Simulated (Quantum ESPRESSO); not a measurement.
**NaF (Villiaumite): band edges, effective masses and transport**

Wanted: the gap, valleys, effective masses and constant-relaxation-time transport of NaF (Villiaumite).

Method: DFT PBEsol, scalar-relativistic, plane waves, PseudoDojo norm-conserving pseudopotentials, in Quantum ESPRESSO 7.5.

## Step 1: Set-up

The structure is cubic, space group Fm-3m (No. 225). Conventional cell: a = 4.640 Å, b = 4.640 Å, c = 4.640 Å, α = 90.00°, β = 90.00°, γ = 90.00°. Nearest to Na lie 6 F at 2.32 Å. F has 6 Na at 2.32 Å nearest. Farther neighbours and most contacts between anions are not listed.

## Step 2: A first look on a coarse mesh

A cheap first run: it tells metal from semiconductor and sets the mesh and the occupations of what follows.

File probe.in:

```
&CONTROL
  calculation = 'scf'
  prefix      = 'x'
  outdir      = './tmp'
  pseudo_dir  = './pseudo'
  tprnfor     = .true.
  tstress     = .true.
  verbosity   = 'high'
/
&SYSTEM
  ibrav       = 0
  nat         = 2
  ntyp        = 2
  ecutwfc     = 88.0
  occupations = 'smearing'
  smearing    = 'gaussian'
  degauss     = 0.01
/
&ELECTRONS
  conv_thr         = 1.0d-07
  mixing_beta      = 0.7
  electron_maxstep = 100
/
ATOMIC_SPECIES
 Na     22.9898  Na.upf
 F      18.9984  F.upf
CELL_PARAMETERS angstrom
     0.000000000    2.320000000    2.320000000
     2.320000000    0.000000000    2.320000000
     2.320000000    2.320000000    0.000000000
ATOMIC_POSITIONS crystal
 Na     0.000000000   0.000000000   0.000000000
 F      0.500000000   0.500000000   0.500000000
K_POINTS automatic
 6 6 6 0 0 0
```

On the command line:

```
$ OMP_NUM_THREADS=1 mpirun -n 4 pw.x -nk 4 -in probe.in > probe.out
```

What it wrote:

```text
Program PWSCF v.7.5

     This program is part of the open-source Quantum ESPRESSO suite
     for quantum simulation of materials; please cite
         "P. Giannozzi et al., J. Phys.:Condens. Matter 21 395502 (2009);
         "P. Giannozzi et al., J. Phys.:Condens. Matter 29 465901 (2017);
         "P. Giannozzi et al., J. Chem. Phys. 152 154105 (2020);
     in publications or presentations arising from this work. More details at

     Message from routine setup:
     using ibrav=0 with symmetry is DISCOURAGED, use correct ibrav instead

     G-vector sticks info
     --------------------
     sticks:   dense  smooth     PW     G-vecs:    dense   smooth      PW
     Sum         931     931    283                18883    18883    3119

     Using Slab Decomposition

     bravais-lattice index     =            0
     lattice parameter (alat)  =       6.2001  a.u.
     unit-cell volume          =     168.5352 (a.u.)^3
     number of atoms/cell      =            2
     number of atomic types    =            2
     number of electrons       =        16.00
     number of Kohn-Sham states=           12
     kinetic-energy cutoff     =      88.0000  Ry
     charge density cutoff     =     352.0000  Ry
     scf convergence threshold =      1.0E-07
     mixing beta               =       0.7000
     number of iterations used =            8  plain     mixing
     Exchange-correlation= PBESOL
                           (   1   4  10   8   0   0   0)

     celldm(1)=   6.200145  celldm(2)=   0.000000  celldm(3)=   0.000000
     celldm(4)=   0.000000  celldm(5)=   0.000000  celldm(6)=   0.000000

     crystal axes: (cart. coord. in units of alat)
               a(1) = (   0.000000   0.707107   0.707107 )
               a(2) = (   0.707107   0.000000   0.707107 )
               a(3) = (   0.707107   0.707107   0.000000 )

     reciprocal axes: (cart. coord. in units 2 pi/alat)
               b(1) = ( -0.707107  0.707107  0.707107 )
               b(2) = (  0.707107 -0.707107  0.707107 )
               b(3) = (  0.707107  0.707107 -0.707107 )

     PseudoPot. # 1 for Na read from file:
     ./pseudo/Na.upf
     Pseudo is Norm-conserving, Zval =  9.0
     Using radial grid of 2016 points,  4 beta functions with:
                l(1) =   0
                l(2) =   0
                l(3) =   1
                l(4) =   1

     PseudoPot. # 2 for F  read from file:
     ./pseudo/F.upf
     Pseudo is Norm-conserving + core correction, Zval =  7.0
     Using radial grid of  832 points,  5 beta functions with:
                l(1) =   0
                l(2) =   0
                l(3) =   1
                l(4) =   1
                l(5) =   2

     atomic species   valence    mass     pseudopotential
     Na                9.00    22.98980     Na( 1.00)
     F                 7.00    18.99840     F ( 1.00)

     48 Sym. Ops., with inversion, found

                                    s                        frac. trans.

      isym =  1     identity

 cryst.   s( 1) = (     1          0          0      )
                  (     0          1          0      )
                  (     0          0          1      )

 cart.    s( 1) = (  1.0000000 -0.0000000  0.0000000 )
                  ( -0.0000000  1.0000000  0.0000000 )
                  ( -0.0000000  0.0000000  1.0000000 )

      isym =  2     180 deg rotation - cart. axis [0,0,1]

 cryst.   s( 2) = (     0          1         -1      )
                  (     1          0         -1      )
                  (     0          0         -1      )

 cart.    s( 2) = ( -1.0000000  0.0000000  0.0000000 )
                  (  0.0000000 -1.0000000  0.0000000 )
                  (  0.0000000 -0.0000000  1.0000000 )

      isym =  3     180 deg rotation - cart. axis [0,1,0]

 cryst.   s( 3) = (     0         -1          1      )
                  (     0         -1          0      )
                  (     1         -1          0      )

 cart.    s( 3) = ( -1.0000000 -0.0000000 -0.0000000 )
                  (  0.0000000  1.0000000 -0.0000000 )
                  (  0.0000000  0.0000000 -1.0000000 )

      isym =  4     180 deg rotation - cart. axis [1,0,0]

 cryst.   s( 4) = (    -1          0          0      )
                  (    -1          0          1      )
                  (    -1          1          0      )

 cart.    s( 4) = (  1.0000000  0.0000000 -0.0000000 )
                  ( -0.0000000 -1.0000000 -0.0000000 )
                  ( -0.0000000 -0.0000000 -1.0000000 )

      isym =  5     180 deg rotation - cart. axis [1,1,0]

 cryst.   s( 5) = (    -1          0          1      )
[...]
cart.    s( 5) = ( -0.0000000  1.0000000 -0.0000000 )
[...]
isym =  6     180 deg rotation - cart. axis [1,-1,0]

 cryst.   s( 6) = (     0         -1          0      )
[...]
cart.    s( 6) = (  0.0000000 -1.0000000 -0.0000000 )
[...]
isym =  7      90 deg rotation - cart. axis [0,0,-1]

 cryst.   s( 7) = (     0          1          0      )
[...]
cart.    s( 7) = (  0.0000000  1.0000000  0.0000000 )
[...]
isym =  8      90 deg rotation - cart. axis [0,0,1]

 cryst.   s( 8) = (     1          0         -1      )
[...]
cart.    s( 8) = ( -0.0000000 -1.0000000  0.0000000 )
[...]
isym =  9     180 deg rotation - cart. axis [1,0,1]

 cryst.   s( 9) = (    -1          1          0      )
[...]
cart.    s( 9) = (  0.0000000  0.0000000  1.0000000 )
[...]
isym = 10     180 deg rotation - cart. axis [-1,0,1]

 cryst.   s(10) = (     0          0         -1      )
[...]
cart.    s(10) = ( -0.0000000  0.0000000 -1.0000000 )
[...]
isym = 11      90 deg rotation - cart. axis [0,1,0]

 cryst.   s(11) = (     0          0          1      )
[...]
cart.    s(11) = ( -0.0000000 -0.0000000  1.0000000 )
[...]
isym = 12      90 deg rotation - cart. axis [0,-1,0]

 cryst.   s(12) = (     1         -1          0      )
[...]
cart.    s(12) = (  0.0000000 -0.0000000 -1.0000000 )
[...]
isym = 13     180 deg rotation - cart. axis [0,1,1]

 cryst.   s(13) = (     1          0          0      )
[...]
cart.    s(13) = ( -1.0000000  0.0000000 -0.0000000 )
[...]
isym = 14     180 deg rotation - cart. axis [0,1,-1]

 cryst.   s(14) = (    -1          0          0      )
[...]
11.4305  13.1382  20.7879  20.7879

     occupation numbers
     1.0000   1.0000   1.0000   1.0000   1.0000   1.0000   1.0000   1.0000
     0.0000   0.0000   0.0000   0.0000

          k = 0.2357 0.0000-0.0000 (  2337 PWs)   bands (ev):

   -45.9588 -18.4797 -18.0281 -18.0281 -17.6495   0.2696   0.7030   0.7030
     8.2023  16.9677  19.9089  19.9089

     occupation numbers
     1.0000   1.0000   1.0000   1.0000   1.0000   1.0000   1.0000   1.0000
     0.0000   0.0000   0.0000   0.0000

          k = 0.3536 0.1179-0.1179 (  2347 PWs)   bands (ev):

   -45.9532 -18.6242 -18.0379 -18.0367 -17.4594  -0.2434   0.5483   0.5894
     9.8076  15.1815  19.5956  20.2282

     occupation numbers
     1.0000   1.0000   1.0000   1.0000   1.0000   1.0000   1.0000   1.0000
     0.0000   0.0000   0.0000   0.0000

          k =-0.2357-0.4714 0.4714 (  2352 PWs)   bands (ev):

   -45.9488 -18.7308 -18.0522 -18.0375 -17.3104  -0.5849   0.3669   0.5212
    11.7597  13.5258  18.6567  20.5768

     occupation numbers
     1.0000   1.0000   1.0000   1.0000   1.0000   1.0000   1.0000   1.0000
     0.0000   0.0000   0.0000   0.0000

          k =-0.1179-0.3536 0.3536 (  2358 PWs)   bands (ev):

   -45.9499 -18.7314 -18.0601 -18.0274 -17.3120  -0.5064   0.3541   0.5643
    11.1267  14.1104  18.4939  21.0863

     occupation numbers
     1.0000   1.0000   1.0000   1.0000   1.0000   1.0000   1.0000   1.0000
     0.0000   0.0000   0.0000   0.0000

          k = 0.0000-0.2357 0.2357 (  2361 PWs)   bands (ev):

[...]
occupation numbers
[...]
k = 0.4714 0.0000-0.0000 (  2373 PWs)   bands (ev):

[...]
occupation numbers
[...]
k =-0.1179-0.5893 0.5893 (  2339 PWs)   bands (ev):

[...]
occupation numbers
[...]
k =-0.0000-0.4714 0.4714 (  2315 PWs)   bands (ev):

[...]
occupation numbers
[...]
k =-0.7071 0.0000 0.0000 (  2346 PWs)   bands (ev):

   -45.9457 -18.1562 -18.0683 -18.0683 -17.9199  -0.4729   0.4063   0.4063
    13.7739  13.9633  14.3511  20.4223

     occupation numbers
     1.0000   1.0000   1.0000   1.0000   1.0000   1.0000   1.0000   1.0000
     0.0000   0.0000   0.0000   0.0000

          k =-0.2357-0.4714 0.7071 (  2358 PWs)   bands (ev):

   -45.9489 -18.6004 -18.0744 -18.0482 -17.4354  -0.3636   0.2856   0.4787
    11.4524  14.4011  17.7001  19.4674

     occupation numbers
     1.0000   1.0000   1.0000   1.0000   1.0000   1.0000   1.0000   1.0000
     0.0000   0.0000   0.0000   0.0000

          k =-0.1179-0.3536 0.5893 (  2346 PWs)   bands (ev):

   -45.9467 -18.5804 -18.0909 -18.0667 -17.4209  -0.3254   0.0801   0.4012
    13.0471  13.5608  16.8773  18.7035

     occupation numbers
     1.0000   1.0000   1.0000   1.0000   1.0000   1.0000   1.0000   1.0000
     0.0000   0.0000   0.0000   0.0000

          k =-0.7071 0.2357 0.0000 (  2340 PWs)   bands (ev):

   -45.9457 -18.3888 -18.1340 -18.0901 -17.5735  -0.2767   0.1606   0.2827
    13.8106  13.9021  15.3265  18.4193

     occupation numbers
     1.0000   1.0000   1.0000   1.0000   1.0000   1.0000   1.0000   1.0000
     0.0000   0.0000   0.0000   0.0000

     the Fermi energy is     5.8499 ev

!    total energy              =    -140.60901824 Ry
     estimated scf accuracy    <       0.00000002 Ry
     smearing contrib. (-TS)   =      -0.00000000 Ry
     internal energy E=F+TS    =    -140.60901824 Ry

     The total energy is F=E-TS. E is the sum of the following terms:
     one-electron contribution =     -77.79860050 Ry
     hartree contribution      =      45.31072404 Ry
     xc contribution           =     -24.48623314 Ry
     ewald contribution        =     -83.63490864 Ry

     convergence has been achieved in   7 iterations

     Forces acting on atoms (cartesian axes, Ry/au):

     atom    1 type  1   force =     0.00000000    0.00000000    0.00000000
     atom    2 type  2   force =    -0.00000000    0.00000000    0.00000000
     The non-local contrib.  to forces
     atom    1 type  1   force =     0.00000000    0.00000000    0.00000000
     atom    2 type  2   force =     0.00000000    0.00000000    0.00000000
     The ionic contribution  to forces
     atom    1 type  1   force =    -0.00000000   -0.00000000   -0.00000000
     atom    2 type  2   force =    -0.00000000    0.00000000   -0.00000000
     The local contribution  to forces
     atom    1 type  1   force =     0.00000000   -0.00000000    0.00000000
     atom    2 type  2   force =     0.00000000    0.00000000    0.00000000
     The core correction contribution to forces
     atom    1 type  1   force =     0.00000000    0.00000000    0.00000000
     atom    2 type  2   force =     0.00000000    0.00000000    0.00000000
     The Hubbard contrib.    to forces
     atom    1 type  1   force =     0.00000000    0.00000000    0.00000000
     atom    2 type  2   force =     0.00000000    0.00000000    0.00000000
     The SCF correction term to forces
     atom    1 type  1   force =    -0.00000000    0.00000000    0.00000000
     atom    2 type  2   force =     0.00000000    0.00000000    0.00000000

     Total force =     0.000000     Total SCF correction =     0.000000

     Computing stress (Cartesian axis) and pressure

          total   stress  (Ry/bohr**3)                   (kbar)     P=       -3.87
  -0.00002634   0.00000000   0.00000000           -3.87        0.00        0.00
   0.00000000  -0.00002634   0.00000000            0.00       -3.87        0.00
   0.00000000   0.00000000  -0.00002634            0.00        0.00       -3.87

     kinetic stress (kbar)  51235.66      0.00     -0.00
                                0.00  51235.66      0.00
                                0.00      0.00  51235.66

     local   stress (kbar) -10865.12     -0.00      0.00
                               -0.00 -10865.12      0.00
                                0.00      0.00 -10865.12

     nonloc. stress (kbar) -22563.81      0.00      0.00
                                0.00 -22563.81      0.00
                                0.00      0.00 -22563.81

     hartree stress (kbar)  13183.08      0.00      0.00
                                0.00  13183.08      0.00
                                0.00      0.00  13183.08

     exc-cor stress (kbar)  -5125.70     -0.00      0.00
                               -0.00  -5125.70     -0.00
                                0.00     -0.00  -5125.70

     corecor stress (kbar)  -1534.56     -0.00      0.00
                               -0.00  -1534.56      0.00
                                0.00      0.00  -1534.56

     ewald   stress (kbar) -24333.44      0.00      0.00
                                0.00 -24333.44      0.00
                                0.00      0.00 -24333.44

     hubbard stress (kbar)      0.00      0.00      0.00
                                0.00      0.00      0.00
                                0.00      0.00      0.00

     DFT-D   stress (kbar)      0.00      0.00      0.00
[...]
XDM     stress (kbar)      0.00      0.00      0.00
[...]
dft-nl  stress (kbar)      0.00      0.00      0.00
                                0.00      0.00      0.00
                                0.00      0.00      0.00

     TS-vdW  stress (kbar)      0.00      0.00      0.00
                                0.00      0.00      0.00
                                0.00      0.00      0.00

     MDB     stress (kbar)      0.00      0.00      0.00
                                0.00      0.00      0.00
                                0.00      0.00      0.00

     3D-RISM stress (kbar)      0.00      0.00      0.00
                                0.00      0.00      0.00
                                0.00      0.00      0.00

     Writing all to output data dir ./tmp/x.save/ :
     XML data file, charge density, pseudopotentials, collected wavefunctions

   JOB DONE.
```

The job ended after 2.5 s (4 MPI ranks of Arm Neoverse V1, shared host; peak memory 0.08 GiB; 9.5 s of CPU time).

A gap read on the k-mesh alone can miss the band edges.

Numbers from this step:

```
free energy                  : -1913.0832 eV
energy per atom              : -956.5416 eV
volume per atom              : 12.49 Å³
pressure                     : -0.387 GPa
gap on the ground-state mesh : 6.180 eV
```

The cell starts near rest (-0.4 GPa), and the mesh shows a gap of 6.18 eV.

[end of part 1 of 4]

[Launcher and loader lines and one remark on files are left out of these logs.]

[Logs are printed without paths, hosts, clocks, repeated set-up lines and the standing remarks that a program may print on its own settings, such as how far it seeks lower states.]

[Hosts, paths, dates, database ids (printed as entryN), source tags and the programs' standing remarks are cut or masked in the printed files.]
